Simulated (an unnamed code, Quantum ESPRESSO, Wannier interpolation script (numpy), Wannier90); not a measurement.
# VS2: intrinsic Hall effects, part 2 of 3

How large a transverse current does the Berry curvature of VS2 drive, and how does it follow the filling?

Quantum ESPRESSO and Wannier90; PBE, plane waves, spinors with spin–orbit coupling; Wannier interpolation.

So far. Step 2 (SCF on spinors): The largest moment ends at 0.69 μB, far under the largest typed one. Step 6 (Another try): The number of functions must equal the number of projections that were written, unless a subset of them is selected.

### 7. Wannier90

Level of this step: PBE plane-wave DFT on spinors with spin-orbit coupling, PseudoDojo norm-conserving fully relativistic potentials; Wannier functions (Wannier90).

Wannier90 first disentangles the subspace, then fixes the gauge.

Input file w.win:

```
num_wann = 28
num_bands = 44
exclude_bands = 1-8
dis_win_max = 19.97
dis_froz_max = 10.9
dis_num_iter = 200
dis_conv_tol = 1e-7
dis_mix_ratio = 0.8
num_iter = 200
conv_tol = 1e-6
conv_window = 4
num_print_cycles = 50
guiding_centres = true
spinors = true
spn_formatted = true
write_u_matrices = true
begin projections
f=0.000000,0.000000,0.000000:s;d
f=0.743907,0.743907,0.743907:s;p
f=0.256093,0.256093,0.256093:s;p
end projections
begin unit_cell_cart
ang
 1.63427494 0.94354908 6.14134212
 -1.63427494 0.94354908 6.14134212
 0.00000000 -1.88709815 6.14134212
end unit_cell_cart
begin atoms_frac
V 0.00000000 0.00000000 0.00000000
S 0.74390663 0.74390663 0.74390663
S 0.25609337 0.25609337 0.25609337
end atoms_frac
mp_grid = 5 5 5
begin kpoints
 0.0000000000 0.0000000000 0.0000000000
 0.0000000000 0.0000000000 0.2000000000
 0.0000000000 0.0000000000 0.4000000000
 ... (the rest of the uniform mesh)
end kpoints
```

Started as:

```console
> OMP_NUM_THREADS=1 mpirun -n 4 wannier90.x w > wannier90.out
```

What it wrote:

```text
[excerpt: banners, tables of k-points and intermediate centres left out]
                                    SYSTEM
                                    ------
                              Lattice Vectors (Ang)
                    a_1     1.634275   0.943549   6.141342
                    a_2    -1.634275   0.943549   6.141342
                    a_3     0.000000  -1.887098   6.141342
                   Unit Cell Volume:      56.82038  (Ang^3)
                        Reciprocal-Space Vectors (Ang^-1)
                    b_1     1.922316   1.109850   0.341032
                    b_2    -1.922316   1.109850   0.341032
                    b_3     0.000000  -2.219699   0.341032
 *----------------------------------------------------------------------------*
 |   Site       Fractional Coordinate          Cartesian Coordinate (Ang)     |
 +----------------------------------------------------------------------------+
 | v    1   0.00000   0.00000   0.00000   |    0.00000   0.00000   0.00000    |
 | s    1   0.74391   0.74391   0.74391   |   -0.00000   0.00000  13.70576    |
 | s    2   0.25609   0.25609   0.25609   |   -0.00000   0.00000   4.71827    |
 *----------------------------------------------------------------------------*
                                ------------
                                K-POINT GRID
                                ------------
             Grid size =  5 x  5 x  5      Total points =  125
 *---------------------------------- MAIN ------------------------------------*
 |  Number of Wannier Functions               :                28             |
 |  Number of Objective Wannier Functions     :                28             |
[... cut ...]
[... further iterations ...]
    100    -0.111E-01     0.1120558533       37.8103002193       4.78  <-- CONV
    150    -0.152E-03     0.0171103766       37.7243854089       6.27  <-- CONV
    200    -0.301E-03     0.0179960105       37.7119782079       7.76  <-- CONV
 Final State
  WF centre and spread    1  (  0.000000, -0.000000,  0.000000 )     4.29129033
  WF centre and spread    2  ( -0.000000, -0.000000, -0.000000 )     4.47107260
  WF centre and spread    3  ( -0.000000,  0.000000,  0.000000 )     0.89327426
  WF centre and spread    4  (  0.000000,  0.000000, -0.000000 )     0.96470961
  WF centre and spread    5  (  0.000000, -0.000000, -0.000000 )     0.88019782
  WF centre and spread    6  ( -0.000000,  0.000000, -0.000000 )     0.93710484
  WF centre and spread    7  ( -0.000000, -0.000000,  0.000000 )     0.88053841
  WF centre and spread    8  (  0.000000, -0.000000,  0.000000 )     0.93385564
  WF centre and spread    9  ( -0.000000, -0.000000, -0.000000 )     0.89173452
  WF centre and spread   10  (  0.000000,  0.000000,  0.000000 )     0.93783450
  WF centre and spread   11  (  0.000000, -0.000000, -0.000000 )     0.89498118
  WF centre and spread   12  ( -0.000000, -0.000000,  0.000000 )     0.93227724
  WF centre and spread   13  ( -0.000006,  0.447667, 13.983164 )     1.10608175
  WF centre and spread   14  (  0.000008,  0.353816, 13.325516 )     1.14642259
  WF centre and spread   15  ( -0.000003,  0.017293, 13.163627 )     1.18673712
  WF centre and spread   16  (  0.000010,  0.137669, 14.206407 )     1.08282567
  WF centre and spread   17  (  0.000013,  0.016494, 13.698088 )     1.58447176
  WF centre and spread   18  ( -0.000025,  0.015137, 13.705337 )     1.56049647
  WF centre and spread   19  ( -0.000003, -0.484353, 13.941663 )     1.10844475
  WF centre and spread   20  (  0.000006, -0.507715, 13.568173 )     1.12607353
  WF centre and spread   21  ( -0.000007, -0.447667,  4.440862 )     1.10608174
  WF centre and spread   22  (  0.000007, -0.353816,  5.098510 )     1.14642258
  WF centre and spread   23  ( -0.000004, -0.017293,  5.260400 )     1.18673712
  WF centre and spread   24  (  0.000009, -0.137669,  4.217619 )     1.08282566
  WF centre and spread   25  (  0.000015, -0.016494,  4.725939 )     1.58447175
  WF centre and spread   26  ( -0.000023, -0.015137,  4.718689 )     1.56049648
  WF centre and spread   27  ( -0.000004,  0.484353,  4.482363 )     1.10844475
  WF centre and spread   28  (  0.000005,  0.507715,  4.855853 )     1.12607354
  Sum of centres and spreads ( -0.000001, -0.000000,147.392211 )    37.71197821
         Spreads (Ang^2)       Omega I      =    31.731983475
        ================       Omega D      =     0.024006954
                               Omega OD     =     5.955987779
    Final Spread (Ang^2)       Omega Total  =    37.711978208
 Writing checkpoint file w.chk... done
 *---------------------------------------------------------------------------*
 |                               PLOTTING                                    |
 *---------------------------------------------------------------------------*
 *===========================================================================*
 *===========================================================================*
 All done: wannier90 exiting
```

Read from the output:

```yaml
gauge_invariant_spread: 31.73 Å²
diagonal_spread: 0.02401 Å²
off_diagonal_spread: 5.956 Å²
total_spread: 37.71 Å²
```

### 8. Check of the interpolation

Before any sum the model is held against the path.

Input file w.win:

```
(the same file with)
geninterp = true
```

Started as:

```console
> OMP_NUM_THREADS=1 postw90.x w > geninterp.out
```

What it wrote:

```text
[excerpt: banners, tables of k-points and intermediate centres left out]
                                    SYSTEM
                                    ------
                              Lattice Vectors (Ang)
                    a_1     1.634275   0.943549   6.141342
                    a_2    -1.634275   0.943549   6.141342
                    a_3     0.000000  -1.887098   6.141342
                   Unit Cell Volume:      56.82038  (Ang^3)
                        Reciprocal-Space Vectors (Ang^-1)
                    b_1     1.922316   1.109850   0.341032
                    b_2    -1.922316   1.109850   0.341032
                    b_3     0.000000  -2.219699   0.341032
 *----------------------------------------------------------------------------*
 |   Site       Fractional Coordinate          Cartesian Coordinate (Ang)     |
 +----------------------------------------------------------------------------+
 | v    1   0.00000   0.00000   0.00000   |    0.00000   0.00000   0.00000    |
 | s    1   0.74391   0.74391   0.74391   |   -0.00000   0.00000  13.70576    |
 | s    2   0.25609   0.25609   0.25609   |   -0.00000   0.00000   4.71827    |
 *----------------------------------------------------------------------------*
 *-------------------------------- POSTW90 -----------------------------------*
 |  Number of Wannier Functions               :                28             |
 |  Number of electrons per state             :                 1             |
 |  Scissor shift applied to conduction bands :             0.000             |
 |  Number of valence bands                   :       not defined             |
 |  Fermi energy (eV)                         :             0.000             |
 |  Output verbosity (1=low, 5=high)          :                 1             |
[... cut ...]
 *----------------------------------------------------------------------------*
 *----------------------------------------------------------------------------*
 *------------------------Generic Band Interpolation--------------------------*
 |  Compute Properties at given k-points      :                 T             |
 |  Calculate band gradients                  :                 F             |
 |  Write data into a single file             :                 T             |
 *----------------------------------------------------------------------------*
 *---------------------------------- K-MESH ----------------------------------*
 +----------------------------------------------------------------------------+
 |                    Distance to Nearest-Neighbour Shells                    |
 |                    ------------------------------------                    |
 |          Shell             Distance (Ang^-1)          Multiplicity         |
 |          -----             -----------------          ------------         |
 +----------------------------------------------------------------------------+
 | The b-vectors are chosen automatically                                     |
 | The following shells are used:                       1,  3                 |
 +----------------------------------------------------------------------------+
 |                        Shell   # Nearest-Neighbours                        |
 |                        -----   --------------------                        |
 |                          1               2                                 |
 |                          2               6                                 |
 +----------------------------------------------------------------------------+
 | Completeness relation is fully satisfied [Eq. (B1), PRB 56, 12847 (1997)]  |
 +----------------------------------------------------------------------------+
 |                  b_k Vectors (Ang^-1) and Weights (Ang^2)                  |
 |                  ----------------------------------------                  |
 |            No.         b_k(x)      b_k(y)      b_k(z)        w_b           |
 |            ---        --------------------------------     --------        |
 +----------------------------------------------------------------------------+
 |                           b_k Directions (Ang^-1)                          |
 |                           -----------------------                          |
 |            No.           x           y           z                         |
 |            ---        --------------------------------                     |
 +----------------------------------------------------------------------------+
 Reading restart information from file w.chk :
 written on   at 22:16:47 ... done
 *---------------------------------------------------------------------------*
 |                      Generic Band Interpolation routines                  |
 *---------------------------------------------------------------------------*
 |                                All done.                                  |
 *---------------------------------------------------------------------------*
 *===========================================================================*
 *===========================================================================*
 All done: postw90 exiting
```

Wannier model against the run's bands. The electronic bands at the labelled points (eV, zero at the Fermi level; # counts the bands kept):

```tsv
point	#9	#10	#11	#12	#13	#14	#15	#16
Γ	-0.68	-0.67	-0.27	0.05	0.13	0.14	0.20	0.20
halfway	-0.67	-0.67	0.01	0.09	0.10	0.12	0.18	0.21
T	-0.67	-0.67	-0.02	0.06	0.07	0.15	0.20	0.20
halfway	-2.61	-2.38	-1.49	-1.45	-0.31	0.32	0.54	0.84
H2	-2.90	-2.76	-2.74	-2.62	0.15	0.47	0.55	1.02
halfway	-2.91	-2.79	-2.77	-2.67	0.15	0.48	0.56	1.03
H0	-2.89	-2.76	-2.74	-2.64	0.15	0.47	0.55	1.02
halfway	-2.86	-2.77	-2.68	-2.62	-0.09	0.45	0.63	0.69
L	-2.48	-2.44	-1.48	-1.44	-0.91	-0.19	0.28	0.81
halfway	-1.59	-1.34	-1.24	-1.22	-0.69	0.07	0.66	0.72
Γ	-0.68	-0.67	-0.27	0.05	0.13	0.14	0.20	0.20
```

The same for DFT:

```tsv
point	#9	#10	#11	#12	#13	#14	#15	#16
Γ	-0.68	-0.67	-0.27	0.05	0.13	0.14	0.20	0.20
T	-0.67	-0.67	-0.02	0.06	0.07	0.15	0.20	0.20
H2	-2.88	-2.76	-2.70	-2.62	0.15	0.45	0.54	1.02
H0	-2.88	-2.76	-2.70	-2.62	0.15	0.45	0.54	1.02
L	-2.44	-2.41	-1.49	-1.44	-0.91	-0.20	0.28	0.82
Γ	-0.68	-0.67	-0.27	0.05	0.13	0.14	0.20	0.20
```

Read from the output:

```yaml
miss_along_the_path_near_the_fermi_energy_r_m_s: 0.01 eV
miss_along_the_path_near_the_fermi_energy_largest: 0.0459 eV
```

### 9. Hall conductivity by postw90

postw90 sums the same curvature point by point at zero temperature, here on a coarse mesh as a check of size and sign.

Input file w.win:

```
(the same file with)
berry = true
berry_task = ahc
berry_kmesh = 20 20 20
fermi_energy_min = 6.9008
fermi_energy_max = 8.9008
fermi_energy_step = 0.1
```

Started as:

```console
> OMP_NUM_THREADS=1 mpirun -n 4 postw90.x w > ahc.out
```

What it wrote:

```text
[excerpt: banners, tables of k-points and intermediate centres left out]
                                    SYSTEM
                                    ------
                              Lattice Vectors (Ang)
                    a_1     1.634275   0.943549   6.141342
                    a_2    -1.634275   0.943549   6.141342
                    a_3     0.000000  -1.887098   6.141342
                   Unit Cell Volume:      56.82038  (Ang^3)
                        Reciprocal-Space Vectors (Ang^-1)
                    b_1     1.922316   1.109850   0.341032
                    b_2    -1.922316   1.109850   0.341032
                    b_3     0.000000  -2.219699   0.341032
 *----------------------------------------------------------------------------*
 |   Site       Fractional Coordinate          Cartesian Coordinate (Ang)     |
 +----------------------------------------------------------------------------+
 | v    1   0.00000   0.00000   0.00000   |    0.00000   0.00000   0.00000    |
 | s    1   0.74391   0.74391   0.74391   |   -0.00000   0.00000  13.70576    |
 | s    2   0.25609   0.25609   0.25609   |   -0.00000   0.00000   4.71827    |
 *----------------------------------------------------------------------------*
 *-------------------------------- POSTW90 -----------------------------------*
 |  Number of Wannier Functions               :                28             |
 |  Number of electrons per state             :                 1             |
 |  Scissor shift applied to conduction bands :             0.000             |
 |  Number of valence bands                   :       not defined             |
 |  Fermi energy     :      21 steps from    6.901 to    8.901 eV             |
 |  Output verbosity (1=low, 5=high)          :                 1             |
[... cut ...]
 ==========     0.3016     0.0848   -97.8399
 Fermi energy (ev):    7.9008
  Points triggering refinement:    7( 0.09%)
 AHC (S/cm)       x          y          z
 ==========    -0.0133     0.4722  -246.8483
 Fermi energy (ev):    8.0008
  Points triggering refinement:   18( 0.23%)
 AHC (S/cm)       x          y          z
 ==========    -0.1856    -0.4130    10.3960
 Fermi energy (ev):    8.1008
  Points triggering refinement:   19( 0.24%)
 AHC (S/cm)       x          y          z
 ==========    -0.0626     0.2625   902.4584
 Fermi energy (ev):    8.2008
  Points triggering refinement:    2( 0.03%)
 AHC (S/cm)       x          y          z
 ==========    -0.4434     4.5730  -134.8307
 Fermi energy (ev):    8.3008
  Points triggering refinement:   49( 0.61%)
 AHC (S/cm)       x          y          z
 ==========     0.8884    80.7601  -373.1006
 Fermi energy (ev):    8.4008
  Points triggering refinement:   36( 0.45%)
 AHC (S/cm)       x          y          z
 ==========    -0.1940    10.6503   772.8936
 Fermi energy (ev):    8.5008
  Points triggering refinement:   31( 0.39%)
 AHC (S/cm)       x          y          z
 ==========    11.8957    33.1839   230.0588
 Fermi energy (ev):    8.6008
  Points triggering refinement:    0( 0.00%)
 AHC (S/cm)       x          y          z
 ==========    -0.3047    -2.5961    76.2774
 Fermi energy (ev):    8.7008
  Points triggering refinement:   12( 0.15%)
 AHC (S/cm)       x          y          z
 ==========     0.3093    -0.1197  -150.2861
 Fermi energy (ev):    8.8008
  Points triggering refinement:    0( 0.00%)
 AHC (S/cm)       x          y          z
 ==========     0.0070     0.6409    -6.8138
 Fermi energy (ev):    8.9008
  Points triggering refinement:    0( 0.00%)
 AHC (S/cm)       x          y          z
 ==========    -0.0244     3.7611    -3.2279
 *===========================================================================*
 *===========================================================================*
 All done: postw90 exiting
```

T = 0 K, mesh [20, 20, 20]. The anomalous Hall conductivity by shift of the Fermi energy, zero at the Fermi energy typed for the model:

```tsv
shift of the Fermi energy (eV)	yz (S/cm)	zx (S/cm)	xy (S/cm)
-1.000	0.1	-8.3	-80.9
-0.900	-0.9	10.8	144
-0.800	-0.3	75.2	22.9
-0.700	0	0.4	108
-0.600	0	0.5	99.8
-0.500	0	-0.1	-10.3
-0.400	0	-1	28.8
-0.300	0	-2.2	314
-0.200	0	0	-113
-0.100	0.3	0.1	-97.8
0.000	0	0.5	-247
0.100	-0.2	-0.4	10.4
0.200	-0.1	0.3	902
0.300	-0.4	4.6	-135
0.400	0.9	80.8	-373
0.500	-0.2	10.7	773
0.600	11.9	33.2	230
0.700	-0.3	-2.6	76.3
0.800	0.3	-0.1	-150
0.900	0	0.6	-6.8
1.000	0	3.8	-3.2
```

The scan is centred on the Fermi energy typed for the model. At zero temperature and on this coarse mesh it is a rough check: at zero shift it gives (0, 0, -247) S/cm, and the dense sum at 300 K, made further on, gives (0, 0, -108) at a Fermi energy moved by -41 meV. The two lie far apart, so the check confirms nothing.

(Part 2 of 3 ends here.)

[Logs and program files are shortened in this print: banners, set-up blocks, solver, clock and traceback lines can be left out without a mark of their own.]

[Logs are printed without paths, hosts, clocks, repeated set-up lines and the standing remarks that a program may print on its own settings, such as how far it seeks lower states.]

[Hosts, paths, dates, database ids (printed as entryN), source tags and the programs' standing remarks are cut or masked in the printed files.]

[Where a cell is said to come from a database of computed structures, the database is the Materials Project.]

[Lattice constants of own cells that a recipe calls measured were typed without a cited source.]

[This study's Quantum ESPRESSO runs used version 7.5.]
